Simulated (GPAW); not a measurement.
# WC (Qusongite): what the settings do to the optical spectrum

Settings are changed, step by step, from a base run on WC (Qusongite).

Main program and level: GPAW 26.7.0; DFT, PBE, plane-wave PAW (GPAW data sets), scalar-relativistic, RPA, optical limit.

## Step 1: Starting point

The structure is hexagonal, space group P-6m2 (No. 187). The conventional cell has a = 2.907 Å, b = 2.907 Å, c = 2.837 Å, α = 90.00°, β = 90.00°, γ = 120.00°. Nearest to W lie 6 C at 2.20 Å. Nearest to C lie 6 W at 2.20 Å. Farther neighbours are not listed.

## Step 2: Ground state

First the ground state: is it a metal or has it a gap?

This step: DFT, PBE, plane-wave PAW (GPAW data sets), scalar-relativistic, ground state (GPAW 26.7.0).

gs.py

```python
from ase import Atoms
from ase.dft.bandgap import bandgap
from gpaw import GPAW, PW, FermiDirac

atoms = Atoms(['W', 'C'],
              cell=[[2.906500000000, 0.000000000000, 0.000000000000],
                    [-1.453250000000, 2.517102836100, 0.000000000000],
                    [0.000000000000, 0.000000000000, 2.836600000000]],
              scaled_positions=[[0.000000000000, 0.000000000000, 0.000000000000],
                                [0.666666666667, 0.333333333333, 0.500000000000]],
              pbc=[True, True, True])
atoms.calc = GPAW(mode=PW(500), xc='PBE', kpts={'size': (9, 9, 8), 'gamma': True},
                  occupations=FermiDirac(0.05), maxiter=150, txt='gs.txt')
print('energy (eV)', atoms.get_potential_energy())
print('Fermi level (eV)', atoms.calc.get_fermi_level())
print('valence electrons', atoms.calc.get_number_of_electrons())
print('gap (eV)', bandgap(atoms.calc, output=None)[0])
print('direct gap (eV)', bandgap(atoms.calc, direct=True, output=None)[0])
atoms.calc.write('gs.gpw')
```

Started as:

```console
OMP_NUM_THREADS=1 python gs.py
```

Numbers of over 12 decimals in the logs are rounded to 6 here.

The program printed:

```text
__  _  _
 | _ |_)|_||  |
 |__||  | ||/\| - 26.7.0

Versions:
  Python: 3.12.14
  ASE:    3.29.0
  Numpy:  2.5.5
  Scipy:  1.18.1
  Libxc:  7.0.0

Input parameters:
  mode=PW(ecut=500.0),
  kpts=MonkhorstPack(size=(9, 9, 8), gamma=True),
  maxiter=150,
  occupations=Occupations(name='fermi-dirac', width=0.05, fixmagmom=False),
  xc=XC(name='PBE')

Diagonalizing LCAO Hamiltonian
Converting LCAO to pw mode

           C

[...]
| band index |      eig [eV] | occ [0-2] |
|          0 |       -59.645 |     2.000 |
|          1 |       -23.896 |     2.000 |
|          2 |       -23.782 |     2.000 |
[...]
|         13 |        20.554 |     0.000 |
|         14 |        28.533 |     0.000 |

No gap
No difference between direct/indirect transitions

--- standard output ---
energy (eV) -21.099436
Fermi level (eV) 14.137174
valence electrons 18.0
gap (eV) 0.0
direct gap (eV) 0.0
[key lines of the parts left out:]
Converged in 8 steps
Free energy:     -21.101186
dipole moment: (-4.689535, -9.808499, -10.578499)  # |e|*Ang
```

Wall time 6.9 s (1 thread of Arm Neoverse V2, shared host); peak memory 0.13 GiB.

Numbers from this step:

```
energy       : -21.10 eV
Fermi energy : 14.14 eV
electrons    : 18
```

There are states at the Fermi level within the smearing, so the occupations stay smeared and the carriers get a Drude term.

## Step 3: Bands for the response

At the fixed density, many empty bands are solved on the mesh of the response, since the spectrum sums over them.

This step: DFT, PBE, plane-wave PAW (GPAW data sets), scalar-relativistic, bands at fixed density (GPAW 26.7.0).

nscf.py

```python
from ase.dft.bandgap import bandgap
from gpaw import GPAW, FermiDirac

calc = GPAW('gs.gpw').fixed_density(kpts={'size': (14, 14, 12), 'gamma': True}, nbands=28, convergence={'bands': 22},
                                    occupations=FermiDirac(0.05), txt='nscf.txt')
print('gap (eV)', bandgap(calc, output=None)[0])
print('direct gap (eV)', bandgap(calc, direct=True, output=None)[0])
print('top band over the Fermi level (eV)', min(calc.get_eigenvalues(kpt=k)[21] for k in range(len(calc.get_ibz_k_points()))) - calc.get_fermi_level())
calc.write('full.gpw', mode='all')
```

Started as:

```console
OMP_NUM_THREADS=1 python nscf.py
```

The program printed:

```text
Diagonalizing LCAO Hamiltonian
Converting LCAO to pw mode
convergence criteria:
- Maximum integral of absolute [eigenst]ate change: 4e-08 eV^2 / valence electron
maximum number of iterations: 150

SCF iterations
|iter     |      energy | eigst |  dens |
|iter:   1||             | +2.59 |       |
|iter:   2||             | +0.38 |       |
|iter:   3||             | -1.76 |       |
|iter:   4||             | -3.45 |       |
|iter:   5||             | -5.38 |       |
|iter:   6||             | -6.97 |       |
|iter:   7||             | -7.91c|       |
SCF steps: 7
  __  _  _
 | _ |_)|_||  |
 |__||  | ||/\| - 26.7.0

Versions:
  Python: 3.12.14
  ASE:    3.29.0
  Numpy:  2.5.5
  Scipy:  1.18.1
  Libxc:  7.0.0

Input parameters:
  mode=PW(ecut=500.0),
  convergence={'bands': 22},
  gpts=array([15, 15, 15]),
  kpts=MonkhorstPack(size=(14, 14, 12), gamma=True),
  maxiter=150,
  nbands=28,
  occupations=Occupations(name='fermi-dirac', width=0.05, fixmagmom=False),
  parallel={},
  xc=XC(name='PBE')

--- standard output ---
gap (eV) 0.0
direct gap (eV) 0.0
top band over the Fermi level (eV) 29.118233
```

It took 24 s on 1 thread; peak memory 0.19 GiB.

## Step 4: Dielectric function, RPA

Transitions between filled and empty bands, summed over the zone, give the optical response, so mesh, band count and broadening shape it.

The induced potential is part of this response.

This step: DFT, PBE, plane-wave PAW (GPAW data sets), scalar-relativistic, RPA, optical limit (GPAW 26.7.0).

df.py

```python
from gpaw.response.df import DielectricFunction

df = DielectricFunction('full.gpw', frequencies={'type': 'nonlinear', 'domega0': 0.03, 'omega2': 8},
                        ecut=60,
                        eta=0.15,
                        nbands=22,
                        rate=0.1,
                        txt='df.txt')
for direction in ['x', 'z']:
    df.get_dielectric_function(xc='RPA', direction=direction, filename=f'df_{direction}.csv')
```

Started as:

```console
OMP_NUM_THREADS=1 python df.py
```

The program printed:

```text
Using integrator: PointIntegrator
NonLinearFrequencyDescriptor(from 0.000 to 107.836 eV, 547 points)
Nonperiodic BCs:  [False False False]
Using integrator: PointIntegrator
NonLinearFrequencyDescriptor(from 0.000 to 107.836 eV, 547 points)
Nonperiodic BCs:  [False False False]
Using integrator: PointIntegrator

Calculating chi0 body with:
    Ground state adapter containing:
    Number of spins: 1
    Number of kpoints: 2352
    Number of irreducible kpoints: 168
    Number of completely occupied states: 8
    Number of partially occupied states: 10

[...]
Integral kind: spectral function wings

Calculating drude chi0 with:
    Number of frequency points:547
    Plasma frequency decay rate: 0.1 eV

    Ground state adapter containing:
    Number of spins: 1
    Number of kpoints: 2352
    Number of irreducible kpoints: 168
    Number of completely occupied states: 8
    Number of partially occupied states: 10

Symmetries of q_c:
    Direct symmetries (Uq -> q): 12
    Indirect symmetries (TUq -> q): 12
In total 24 allowed symmetries.

168 groups of equivalent kpoints. 92.857143% reduction.

Integral kind: intraband
Plasma frequency:
[[3.18+0.j 0.  -0.j 0.  +0.j]
 [0.  -0.j 3.18+0.j 0.  +0.j]
 [0.  +0.j 0.  +0.j 1.97+0.j]]
```

Wall time 5.9 s (1 thread); peak memory 0.23 GiB.

The Im ε has structure finer than the step of the table below, so its rows give means over 0.5 eV, whole bins alone (the curve runs from 0.305 to 21.9 eV). Peaks (eV: height): E ∥ x 3.98: 16.4, 7.15: 12.5; E ∥ z 2.10: 15.5, 2.98: 21.8, 3.68: 20.1, 5.17: 15.7, 5.82: 15.3, 7.32: 16.9.

Sum at mesh points, not converged in k. Im ε against photon energy; means over each step:

```tsv
photon energy (eV)	E ∥ x	E ∥ z
1.0	8.62	4.81
1.5	6.42	6.06
2.0	10.3	13.4
2.5	11.0	14.5
3.0	14.5	21.0
3.5	15.7	18.6
4.0	15.8	15.4
4.5	15.8	12.7
5.0	12.6	14.1
5.5	10.8	13.4
6.0	9.20	12.9
6.5	10.4	10.9
7.0	11.9	13.2
7.5	11.4	15.5
8.0	11.4	10.5
8.5	10.1	6.56
9.0	7.74	4.94
9.5	6.48	4.60
10.0	5.83	3.78
10.5	5.31	3.71
11.0	4.76	3.72
11.5	4.48	4.80
12.0	3.46	4.63
12.5	2.34	4.85
13.0	1.85	4.62
13.5	1.68	3.26
14.0	1.92	3.30
14.5	1.93	3.21
15.0	2.06	3.00
15.5	2.40	2.26
16.0	2.44	1.70
16.5	2.03	1.29
17.0	1.78	1.21
17.5	1.90	1.37
18.0	1.67	1.40
18.5	1.27	1.19
19.0	0.932	0.998
19.5	0.874	0.954
20.0	1.03	0.923
20.5	0.914	1.10
21.0	0.837	1.05
21.5	0.755	1.02
```

## Step 5: ALDA kernel

ALDA on top of RPA lets exchange and correlation respond too.

This step: DFT, PBE, plane-wave PAW (GPAW data sets), scalar-relativistic, linear-response TDDFT with the ALDA kernel, optical limit (GPAW 26.7.0).

df.py: that of step 4 with these lines changed.

```diff
@@ -9,2 +9,2 @@
 for direction in ['x', 'z']:
-    df.get_dielectric_function(xc='RPA', direction=direction, filename=f'df_{direction}.csv')
+    df.get_dielectric_function(xc='ALDA', direction=direction, filename=f'df_{direction}.csv')
```

Started as:

```console
OMP_NUM_THREADS=1 python df.py
```

The program printed:

```text
Using integrator: PointIntegrator
NonLinearFrequencyDescriptor(from 0.000 to 107.836 eV, 547 points)
Nonperiodic BCs:  [False False False]
Using integrator: PointIntegrator
NonLinearFrequencyDescriptor(from 0.000 to 107.836 eV, 547 points)
Nonperiodic BCs:  [False False False]
Using integrator: PointIntegrator

Calculating chi0 body with:
    Ground state adapter containing:
    Number of spins: 1
    Number of kpoints: 2352
    Number of irreducible kpoints: 168
    Number of completely occupied states: 8
    Number of partially occupied states: 10

[...]
Integral kind: spectral function wings

Calculating drude chi0 with:
    Number of frequency points:547
    Plasma frequency decay rate: 0.1 eV

    Ground state adapter containing:
    Number of spins: 1
    Number of kpoints: 2352
    Number of irreducible kpoints: 168
    Number of completely occupied states: 8
    Number of partially occupied states: 10

Symmetries of q_c:
    Direct symmetries (Uq -> q): 12
    Indirect symmetries (TUq -> q): 12
In total 24 allowed symmetries.

168 groups of equivalent kpoints. 92.857143% reduction.

Integral kind: intraband
Plasma frequency:
[[3.18+0.j 0.  -0.j 0.  +0.j]
 [0.  -0.j 3.18+0.j 0.  +0.j]
 [0.  +0.j 0.  +0.j 1.97+0.j]]
```

It took 7 s on 1 thread; peak memory 0.42 GiB.

The runs together, line E ∥ x. Im ε, E ∥ x against photon energy; read off at these points:

```tsv
photon energy (eV)	base run	ALDA kernel
0.50	17.5	17.5
1.00	7.78	7.80
1.50	5.62	5.65
2.00	11.3	11.4
2.50	11.2	11.3
3.00	14.2	14.3
3.22	16.4	16.4
3.50	15.7	15.7
4.00	16.4	16.4
4.50	16.2	16.1
5.00	11.9	11.8
5.50	10.6	10.5
6.00	8.97	8.94
6.50	10.5	10.5
7.00	11.9	12.0
7.15	12.5	12.5
7.50	11.2	11.3
8.00	11.2	11.4
8.50	9.95	10.1
9.00	7.75	7.81
9.50	6.54	6.57
10.00	5.81	5.81
10.50	5.39	5.36
11.00	4.78	4.77
11.50	4.49	4.45
12.00	3.41	3.35
12.50	2.31	2.25
13.00	1.86	1.84
13.50	1.62	1.62
14.00	1.91	1.94
14.50	1.96	2.01
15.00	2.03	2.07
15.50	2.36	2.41
16.00	2.51	2.57
16.50	2.06	2.08
17.00	1.76	1.78
17.50	1.90	1.92
18.00	1.63	1.65
18.50	1.25	1.26
19.00	0.902	0.909
19.50	0.844	0.865
20.00	1.07	1.12
20.50	0.891	0.922
21.00	0.834	0.841
21.50	0.756	0.753
```

The most distinct maxima of the Im ε, E ∥ x (base run) lie at 3.98 and 7.15 eV, the highest at 3.98 eV. 

## Step 6: Results

The carriers' damping of 0.1 eV is typed, not computed; it shapes the response at the lowest energies. Spin-orbit coupling is left out although heavy atoms are present. In this version of GPAW the matrix elements of the optical limit are incomplete, which can lower ε − 1 by up to a tenth where first-row anions or d states rule, and shift it by more in d metals. GPAW's carrier term has the form −ωp²/(ω + i·rate)², which damps like twice the rate and fails at low energy, so the curves leave the lowest energies out. In the base run the sum runs over mesh points 0.18 Å⁻¹ apart with no interpolation, so peaks are partly noise of the mesh, and the Drude plasma energy, a sum over the Fermi surface, isn't converged.

[Machine, clock and banner lines and Python warnings are left out of the logs.]

[Logs are printed without paths, hosts, clocks, repeated set-up lines and the standing remarks that a program may print on its own settings, such as how far it seeks lower states.]

[Hosts, paths, dates, database ids (printed as entryN), source tags and the programs' standing remarks are cut or masked in the printed files.]
